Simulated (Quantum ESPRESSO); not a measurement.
# Bilayer T-TiS2: surface electronic structure, part 7 of 9

How far below the vacuum do the levels of bilayer T-TiS2 lie, and where along the normal do they sit?

Quantum ESPRESSO 7.5; DFT, PBE, plane waves, ultrasoft GBRV pseudopotentials, scalar-relativistic.

So far, work function, upper face (eV): step 7 (planar potential and vacuum level) 5.86.

## 8. Bands by layer (continued)

States with weight above 0.08 nearest the zero at K of the zone, within the window kept, -5.3 to 3.0 eV (levels that the program groups as degenerate share a row):

| E (eV) | weight, total | weight, top | weight, middle |
| --- | --- | --- | --- |
| -4.07 | 1.00 | 0.80 | 0.03 |
| -3.90 | 1.00 | 0.30 | 0.08 |
| -2.79 | 1.00 | 0.33 | 0.13 |
| -2.50 | 2.00 | 0.59 | 0.50 |
| -2.41 | 1.00 | 0.22 | 0.14 |
| -2.24 | 2.00 | 0.62 | 0.36 |
| 1.09 | 1.00 | 0.36 | 0.01 |
| 1.10 | 1.00 | 0.38 | 0.01 |
| 1.53 | 2.00 | 0.76 | 0.15 |
| 1.70 | 2.00 | 0.78 | 0.10 |

States with weight above 0.08 nearest the zero at Γ of the zone, within the window kept, -5.3 to 3.0 eV (levels that the program groups as degenerate share a row):

| E (eV) | weight, total | weight, top | weight, middle |
| --- | --- | --- | --- |
| -2.83 | 2.00 | 0.61 | 0.11 |
| -2.81 | 2.00 | 0.63 | 0.10 |
| -1.83 | 1.00 | 0.31 | 0.20 |
| -0.62 | 1.00 | 0.28 | 0.23 |
| -0.09 | 2.00 | 0.52 | 0.27 |
| 0.02 | 2.00 | 0.52 | 0.24 |
| 0.45 | 2.00 | 0.71 | 0.02 |
| 0.46 | 2.00 | 0.74 | 0.02 |
| 1.06 | 1.00 | 0.33 | 0.08 |
| 1.42 | 1.00 | 0.25 | 0.21 |

States with weight above 0.08 nearest the zero at M of the zone, within the window kept, -5.3 to 3.0 eV (levels that the program groups as degenerate share a row):

| E (eV) | weight, total | weight, top | weight, middle |
| --- | --- | --- | --- |
| -2.21 | 1.00 | 0.37 | 0.13 |
| -1.54 | 1.00 | 0.30 | 0.11 |
| -1.51 | 1.00 | 0.27 | 0.24 |
| -1.35 | 1.00 | 0.26 | 0.10 |
| 0.07 | 1.00 | 0.34 | 0.07 |
| 0.20 | 1.00 | 0.28 | 0.15 |
| 1.47 | 1.00 | 0.39 | 0.00 |
| 1.47 | 1.00 | 0.49 | 0.00 |
| 1.83 | 1.00 | 0.39 | 0.01 |
| 1.85 | 1.00 | 0.40 | 0.01 |

## 9. Before relaxation: self-consistent run

The unrelaxed cell shows how much of the result comes from relaxation.

The input, scf.in:

```
&control
  calculation = 'scf'
  prefix = 'pes'
  outdir = './tmp'
  pseudo_dir = './pp'
  tprnfor = .true.
/
&system
  ibrav = 0
  nat = 6
  ntyp = 2
  ecutwfc = 40.0
  ecutrho = 200.0
  occupations = 'smearing'
  nbnd = 32
  smearing = 'fd'
  degauss = 0.00367
/
&electrons
  conv_thr = 6e-09
  mixing_beta = 0.3
  electron_maxstep = 120
  mixing_mode = 'local-TF'
/
ATOMIC_SPECIES
S 32.0600 s_pbe_v1.4.uspp.F.UPF
Ti 47.8670 ti_pbe_v1.4.uspp.F.UPF
CELL_PARAMETERS angstrom
 3.425741693 0.000000000 0.000000000
 -1.712870846 2.966779333 0.000000000
 0.000000000 0.000000000 23.878947381
ATOMIC_POSITIONS crystal
S 0.666666667 0.333333333 0.685915804
Ti 0.333333333 0.666666667 0.627201567
S 0.000000000 0.000000000 0.568467835
S 0.666666667 0.333333333 0.431474810
Ti 0.333333333 0.666666667 0.372706794
S 0.000000000 0.000000000 0.314084196
K_POINTS automatic
12 12 1 0 0 0
```

On the command line:

```console
$ OMP_NUM_THREADS=1 mpirun -n 8 pw.x -nk 8 -in scf.in > scf.out
```

The program printed:

```text
[banner, memory and clock lines left out]
Program PWSCF v.7.5 starts

          URL

     Message from routine setup:
     using ibrav=0 with symmetry is DISCOURAGED, use correct ibrav instead

     G-vector sticks info

     bravais-lattice index     =            0
     lattice parameter (alat)  =       6.4737  a.u.
     unit-cell volume          =    1637.7652 (a.u.)^3
     number of atoms/cell      =            6
     number of atomic types    =            2
     number of electrons       =        48.00
     number of Kohn-Sham states=           32
     kinetic-energy cutoff     =      40.0000  Ry
     charge density cutoff     =     200.0000  Ry
     scf convergence threshold =      6.0E-09
     mixing beta               =       0.3000
     number of iterations used =            8  local-TF  mixing
     Exchange-correlation=  SLA  PW   PBX  PBC
                           (   1   4   3   4   0   0   0)

     celldm(1)=   6.473714  celldm(2)=   0.000000  celldm(3)=   0.000000
     celldm(4)=   0.000000  celldm(5)=   0.000000  celldm(6)=   0.000000

     crystal axes: (cart. coord. in units of alat)
               a(1) = (   1.000000   0.000000   0.000000 )
               a(2) = (  -0.500000   0.866025   0.000000 )
               a(3) = (   0.000000   0.000000   6.970446 )

     reciprocal axes: (cart. coord. in units 2 pi/alat)
               b(1) = (  1.000000  0.577350 -0.000000 )
               b(2) = (  0.000000  1.154701  0.000000 )
               b(3) = (  0.000000 -0.000000  0.143463 )

     PseudoPot. # 1 for S  read from file:
     ./pp/s_pbe_v1.4.uspp.F.UPF
     Pseudo is Ultrasoft + core correction, Zval =  6.0
     Generated by new atomic code, or converted to UPF format
     Using radial grid of  907 points,  6 beta functions with:
                l(1) =   0
                l(2) =   0
                l(3) =   1
                l(4) =   1
                l(5) =   2
                l(6) =   2
     Q(r) pseudized with  8 coefficients,  rinner =    1.300   1.300   1.300
                                                       1.300   1.300

     PseudoPot. # 2 for Ti read from file:
     ./pp/ti_pbe_v1.4.uspp.F.UPF
     Pseudo is Ultrasoft + core correction, Zval = 12.0
     Generated by new atomic code, or converted to UPF format
     Using radial grid of  851 points,  6 beta functions with:
                l(1) =   0
                l(2) =   0
                l(3) =   1
                l(4) =   1
                l(5) =   2
                l(6) =   2
     Q(r) pseudized with  6 coefficients,  rinner =    1.000   1.000   1.000
                                                       1.000   1.000

     atomic species   valence    mass     pseudopotential
     S                 6.00    32.06000     S ( 1.00)
     Ti               12.00    47.86700     Ti( 1.00)

      6 Sym. Ops. (no inversion) found

   Cartesian axes

     site n.     atom                  positions (alat units)
         1        S      tau(   1) = (   0.5000000   0.2886751   4.7811391  )
         2        Ti     tau(   2) = (  -0.0000000   0.5773503   4.3718746  )
         3        S      tau(   3) = (   0.0000000   0.0000000   3.9624743  )
         4        S      tau(   4) = (   0.5000000   0.2886751   3.0075719  )
         5        Ti     tau(   5) = (  -0.0000000   0.5773503   2.5979326  )
         6        S      tau(   6) = (   0.0000000   0.0000000   2.1893069  )

     number of k points=    19  Fermi-Dirac smearing, width (Ry)=  0.0037
                       cart. coord. in units 2pi/alat
        k(    1) = (   0.0000000   0.0000000   0.0000000), wk =   0.0138889
        k(    2) = (   0.0000000   0.0962250   0.0000000), wk =   0.0833333
        k(    3) = (   0.0000000   0.1924501   0.0000000), wk =   0.0833333
        k(    4) = (   0.0000000   0.2886751   0.0000000), wk =   0.0833333
        k(    5) = (   0.0000000   0.3849002   0.0000000), wk =   0.0833333
        k(    6) = (   0.0000000   0.4811252   0.0000000), wk =   0.0833333
        k(    7) = (   0.0000000  -0.5773503   0.0000000), wk =   0.0416667
        k(    8) = (   0.0833333   0.1443376   0.0000000), wk =   0.0833333
        k(    9) = (   0.0833333   0.2405626   0.0000000), wk =   0.1666667
        k(   10) = (   0.0833333   0.3367877   0.0000000), wk =   0.1666667
        k(   11) = (   0.0833333   0.4330127   0.0000000), wk =   0.1666667
        k(   12) = (   0.0833333   0.5292377   0.0000000), wk =   0.1666667
        k(   13) = (   0.1666667   0.2886751   0.0000000), wk =   0.0833333
        k(   14) = (   0.1666667   0.3849002   0.0000000), wk =   0.1666667
        k(   15) = (   0.1666667   0.4811252   0.0000000), wk =   0.1666667
        k(   16) = (   0.1666667   0.5773503   0.0000000), wk =   0.0833333
        k(   17) = (   0.2500000   0.4330127   0.0000000), wk =   0.0833333
        k(   18) = (   0.2500000   0.5292377   0.0000000), wk =   0.1666667
        k(   19) = (   0.3333333   0.5773503   0.0000000), wk =   0.0277778

     Dense  grid:    78473 G-vectors     FFT dimensions: (  30,  30, 216)

     Smooth grid:    55855 G-vectors     FFT dimensions: (  27,  27, 192)

     Check: negative core charge=   -0.000002

     Initial potential from superposition of free atoms

     starting charge      45.9998, renormalised to      48.0000

     negative rho (up, down):  6.421E-03 0.000E+00
     Starting wfcs are   36 randomized atomic wfcs

     per-process dynamical memory:    82.8 Mb

     Self-consistent Calculation

     iteration #  1     ecut=    40.00 Ry     beta= 0.30
     Davidson diagonalization with overlap
     ethr =  1.00E-02,  avg # of iterations =  2.4

     Threshold (ethr) on eigenvalues was too large:
     Diagonalizing with lowered threshold

     Davidson diagonalization with overlap
     ethr =  6.77E-04,  avg # of iterations =  2.0

     negative rho (up, down):  5.203E-03 0.000E+00

     total energy              =    -335.54074401 Ry
     estimated scf accuracy    <       0.40697657 Ry

     iteration #  2     ecut=    40.00 Ry     beta= 0.30
     Davidson diagonalization with overlap
     ethr =  8.48E-04,  avg # of iterations =  1.0

     negative rho (up, down):  3.655E-03 0.000E+00

     total energy              =    -335.45659247 Ry
     estimated scf accuracy    <       0.27008473 Ry

     iteration #  3     ecut=    40.00 Ry     beta= 0.30
     Davidson diagonalization with overlap
     ethr =  5.63E-04,  avg # of iterations =  2.0

     negative rho (up, down):  3.158E-03 0.000E+00

     total energy              =    -335.46549597 Ry
     estimated scf accuracy    <       0.08154948 Ry

[...]
iteration #  9     ecut=    40.00 Ry     beta= 0.30
     Davidson diagonalization with overlap
     ethr =  2.88E-06,  avg # of iterations =  3.1

     negative rho (up, down):  6.168E-03 0.000E+00

     total energy              =    -335.46693187 Ry
     estimated scf accuracy    <       0.00070983 Ry

     iteration # 10     ecut=    40.00 Ry     beta= 0.30
     Davidson diagonalization with overlap
     ethr =  1.48E-06,  avg # of iterations =  3.7

     negative rho (up, down):  5.728E-03 0.000E+00

     total energy              =    -335.46710698 Ry
     estimated scf accuracy    <       0.00010377 Ry

     iteration # 11     ecut=    40.00 Ry     beta= 0.30
     Davidson diagonalization with overlap
     ethr =  2.16E-07,  avg # of iterations =  2.7

     negative rho (up, down):  5.125E-03 0.000E+00

     total energy              =    -335.46707228 Ry
     estimated scf accuracy    <       0.00017989 Ry

     iteration # 12     ecut=    40.00 Ry     beta= 0.30
     Davidson diagonalization with overlap
     ethr =  2.16E-07,  avg # of iterations =  2.4

     negative rho (up, down):  5.398E-03 0.000E+00

     total energy              =    -335.46711237 Ry
     estimated scf accuracy    <       0.00006922 Ry

     iteration # 13     ecut=    40.00 Ry     beta= 0.30
     Davidson diagonalization with overlap
     ethr =  1.44E-07,  avg # of iterations =  1.0

     negative rho (up, down):  5.630E-03 0.000E+00

     total energy              =    -335.46711610 Ry
     estimated scf accuracy    <       0.00000738 Ry

     iteration # 14     ecut=    40.00 Ry     beta= 0.30
     Davidson diagonalization with overlap
     ethr =  1.54E-08,  avg # of iterations =  3.0

     negative rho (up, down):  5.652E-03 0.000E+00

     total energy              =    -335.46711724 Ry
     estimated scf accuracy    <       0.00000124 Ry

     iteration # 15     ecut=    40.00 Ry     beta= 0.30
     Davidson diagonalization with overlap
     ethr =  2.59E-09,  avg # of iterations =  3.1

     negative rho (up, down):  5.664E-03 0.000E+00

     total energy              =    -335.46711763 Ry
     estimated scf accuracy    <       0.00000014 Ry

     iteration # 16     ecut=    40.00 Ry     beta= 0.30
     Davidson diagonalization with overlap
     ethr =  2.86E-10,  avg # of iterations =  3.7

     negative rho (up, down):  5.669E-03 0.000E+00

     total energy              =    -335.46711764 Ry
     estimated scf accuracy    <       0.00000015 Ry

     iteration # 17     ecut=    40.00 Ry     beta= 0.30
     Davidson diagonalization with overlap
     ethr =  2.86E-10,  avg # of iterations =  2.1

     negative rho (up, down):  5.687E-03 0.000E+00

     total energy              =    -335.46711766 Ry
     estimated scf accuracy    <       0.00000003 Ry

     iteration # 18     ecut=    40.00 Ry     beta= 0.30
     Davidson diagonalization with overlap
     ethr =  5.87E-11,  avg # of iterations =  2.1

     negative rho (up, down):  5.688E-03 0.000E+00

     total energy              =    -335.46711766 Ry
     estimated scf accuracy    <          9.6E-09 Ry

     iteration # 19     ecut=    40.00 Ry     beta= 0.30
     Davidson diagonalization with overlap
     ethr =  1.99E-11,  avg # of iterations =  2.6

     negative rho (up, down):  5.696E-03 0.000E+00

     End of self-consistent calculation

          k = 0.0000 0.0000 0.0000 (  7075 PWs)   bands (ev):

   -57.0724 -57.0720 -33.3036 -33.3029 -33.2523 -33.2523 -33.2518 -33.2518
   -12.9578 -12.8753 -11.7146 -11.5821  -4.1720  -3.7134  -2.2185  -2.2185
    -2.2093  -2.2093  -1.0786  -0.2849   0.5810   0.5810   0.6159   0.6159
     1.0564   1.0564   1.0602   1.0602   1.6843   1.9330   4.2432   4.2449

          k = 0.0000 0.0962 0.0000 (  7065 PWs)   bands (ev):

   -57.0716 -57.0712 -33.3020 -33.3013 -33.2607 -33.2602 -33.2542 -33.2537
   -12.8779 -12.7960 -11.6889 -11.5610  -4.0804  -3.6296  -2.4876  -2.4119
    -2.1896  -2.1782  -0.8262  -0.1635  -0.0942  -0.0611   0.1924   0.2280
     1.2327   1.2373   1.4282   1.4364   1.8263   2.0837   3.9622   4.0077

          k = 0.0000 0.1925 0.0000 (  7037 PWs)   bands (ev):

   -57.0696 -57.0691 -33.2976 -33.2969 -33.2835 -33.2829 -33.2594 -33.2589
   -12.6493 -12.5698 -11.6176 -11.5027  -3.8235  -3.4038  -2.9451  -2.7937
    -2.1203  -2.1034  -1.2155  -1.1607  -0.4966  -0.2916  -0.2503  -0.0137
     1.1775   1.2100   1.8454   1.8589   2.0818   2.3199   3.5328   3.6328

          k = 0.0000 0.2887 0.0000 (  7023 PWs)   bands (ev):

   -57.0667 -57.0663 -33.3147 -33.3141 -33.2912 -33.2906 -33.2665 -33.2659
   -12.3079 -12.2338 -11.5168 -11.4223  -3.5586  -3.2947  -3.2378  -3.0032
    -2.3002  -2.1852  -2.0619  -2.0375  -0.6449  -0.5970  -0.5097  -0.2049
     1.0040   1.0701   2.0658   2.0873   2.2638   2.4518   3.4617   3.7337

          k = 0.0000 0.3849 0.0000 (  7003 PWs)   bands (ev):

[...]
k = 0.0000 0.4811 0.0000 (  6982 PWs)   bands (ev):

[...]
k = 0.0000-0.5774 0.0000 (  6942 PWs)   bands (ev):

[...]
k = 0.0833 0.1443 0.0000 (  7049 PWs)   bands (ev):

[...]
k = 0.0833 0.2406 0.0000 (  7028 PWs)   bands (ev):

[...]
k = 0.0833 0.3368 0.0000 (  7014 PWs)   bands (ev):

[...]
k = 0.0833 0.4330 0.0000 (  6977 PWs)   bands (ev):

[...]
k = 0.0833 0.5292 0.0000 (  6952 PWs)   bands (ev):

[...]
k = 0.1667 0.2887 0.0000 (  7021 PWs)   bands (ev):

[...]
k = 0.1667 0.3849 0.0000 (  6987 PWs)   bands (ev):

[...]
k = 0.1667 0.4811 0.0000 (  6968 PWs)   bands (ev):

[...]
k = 0.1667 0.5774 0.0000 (  6978 PWs)   bands (ev):

[...]
k = 0.2500 0.4330 0.0000 (  6969 PWs)   bands (ev):

[...]
k = 0.2500 0.5292 0.0000 (  6992 PWs)   bands (ev):

   -57.0601 -57.0596 -33.3533 -33.3527 -33.3174 -33.3168 -33.2769 -33.2762
   -11.3090 -11.2826 -11.2446 -11.2314  -3.9147  -3.8943  -3.5650  -3.4664
    -2.8735  -2.8349  -2.1400  -2.0675  -1.9025  -1.7433  -1.5392  -1.4582
     1.6121   1.6528   2.1404   2.2234   2.2386   2.2781   3.5427   3.6823

          k = 0.3333 0.5774 0.0000 (  6966 PWs)   bands (ev):

   -57.0597 -57.0593 -33.3379 -33.3378 -33.3373 -33.3373 -33.2761 -33.2755
   -11.2399 -11.2374 -11.2217 -11.2150  -3.5872  -3.5845  -3.5033  -3.4983
    -3.4560  -3.3484  -2.0611  -1.8949  -1.8129  -1.8118  -1.6878  -1.6871
     1.6939   1.7003   2.1817   2.1826   2.2783   2.2794   3.7484   3.7494

     the Fermi energy is     0.6253 ev

!    total energy              =    -335.46711767 Ry
     estimated scf accuracy    <          3.1E-09 Ry
     smearing contrib. (-TS)   =      -0.00039233 Ry
     internal energy E=F+TS    =    -335.46672533 Ry

     The total energy is F=E-TS. E is the sum of the following terms:
     one-electron contribution =   -1867.37023341 Ry
     hartree contribution      =     937.06937529 Ry
     xc contribution           =     -69.79157342 Ry
     ewald contribution        =     664.62570621 Ry

     convergence has been achieved in  19 iterations

     negative rho (up, down):  5.696E-03 0.000E+00

     Forces acting on atoms (cartesian axes, Ry/au):

     atom    1 type  1   force =     0.00000000    0.00000000    0.00622408
     atom    2 type  2   force =     0.00000000    0.00000000   -0.00062958
     atom    3 type  1   force =     0.00000000   -0.00000000   -0.00446070
     atom    4 type  1   force =     0.00000000    0.00000000    0.00439558
     atom    5 type  2   force =     0.00000000    0.00000000    0.00140534
     atom    6 type  1   force =     0.00000000    0.00000000   -0.00693473

     Total force =     0.011332     Total SCF correction =     0.000164

     XML data file, charge density, pseudopotentials, collected wavefunctions

                                        0.00s GPU  (     208 calls)
```

The job ended after 32 s (8 MPI ranks of Arm Neoverse V2, shared host; 4.2 min of CPU time).

Numbers from this step:

| Quantity | Value |
| --- | --- |
| free energy | -4564.2627 eV |
| Fermi energy | 0.6253 eV |
| gap on the k-mesh | 0.07863 eV |

## 10. Before relaxation: planar potential

pp.x writes the bare plus Hartree potential and average.x takes its planar mean, whose flat part in the vacuum is the vacuum level.

The input, pp.in:

```
&inputpp
  prefix = 'pes'
  outdir = './tmp'
  filplot = 'v.dat'
  plot_num = 11
/
```

The input, average.in:

```
1
v.dat
1.0
400
3
3.779
```

On the command line:

```console
$ OMP_NUM_THREADS=1 pp.x -in pp.in > pp.out
$ OMP_NUM_THREADS=1 average.x < average.in > average.out
```

The program printed:

```text
[banner, memory and clock lines left out]
Program POST-PROC v.7.5 starts

          URL

     ./tmp/pes.save/

     IMPORTANT: XC functional enforced from input :
     Exchange-correlation= PBE
                           (   1   4   3   4   0   0   0)
     Any further DFT definition will be discarded
     Please, verify this is what you really want

     G-vector sticks info

     Check: negative core charge=   -0.000002

     negative rho (up, down):  5.696E-03 0.000E+00

     Calling punch_plot, plot_num =  11
     Writing data to file  v.dat
     Message from routine chdens:
     namelist plot not found or invalid, exiting
```

Elapsed: 1.9 s, on 1 MPI rank.

Numbers from this step:

```yaml
ionisation_potential_upper_face: 5.829 eV
upper_vacuum_level_less_the_lowest_empty_level_kohn_sham_affinity: 5.750 eV
ionisation_potential_lower_face: 5.829 eV
```

The planar mean, electrostatic potential oscillates, so the rows of the table below give means over windows of 1 Å about each position, cut where the curve ends. Its maxima inside the range that stand out by 2 % of the span (Å: eV): 8.2: -5.93, 9.7: -5.88, 11.9: 5.34, 14.2: -5.89, 15.7: -5.89. Its minima: 7.5: -11.1, 8.9: -14.3, 10.3: -11.2, 13.6: -11.2, 15.0: -14.3, 16.4: -11.1.

From the valence-band maximum. The planar mean, electrostatic potential by z; means over each step:

z (Å), planar mean, electrostatic potential (eV) and a bar from the least value:
```
        0        5.8 ##############################
        1        5.8 ##############################
        2        5.8 ##############################
        3        5.8 ##############################
        4        5.8 ##############################
        5        5.8 ##############################
        6        5.3 #############################
        7       -3.3 ###############
        8       -8.3 ######
        9      -11.7 
       10       -8.7 #####
       11       -0.4 ###################
       12        5.1 #############################
       13       -2.2 ################
       14       -8.4 ######
       15      -11.8 
       16       -8.5 ######
       17       -1.5 ##################
       18        5.4 #############################
       19        5.8 ##############################
       20        5.8 ##############################
       21        5.8 ##############################
       22        5.8 ##############################
       23        5.8 ##############################
```

(Part 7 of 9 ends here.)

[Logs are printed without paths, hosts, clocks, repeated set-up lines and the standing remarks that a program may print on its own settings, such as how far it seeks lower states.]

[Hosts, paths, dates, database ids (printed as entryN), source tags and the programs' standing remarks are cut or masked in the printed files.]

[Maps of the electrostatic potential energy from the unnamed code leave out the sawtooth potential of an applied field or a dipole correction, so their vacuum need not be flat; work functions include it.]
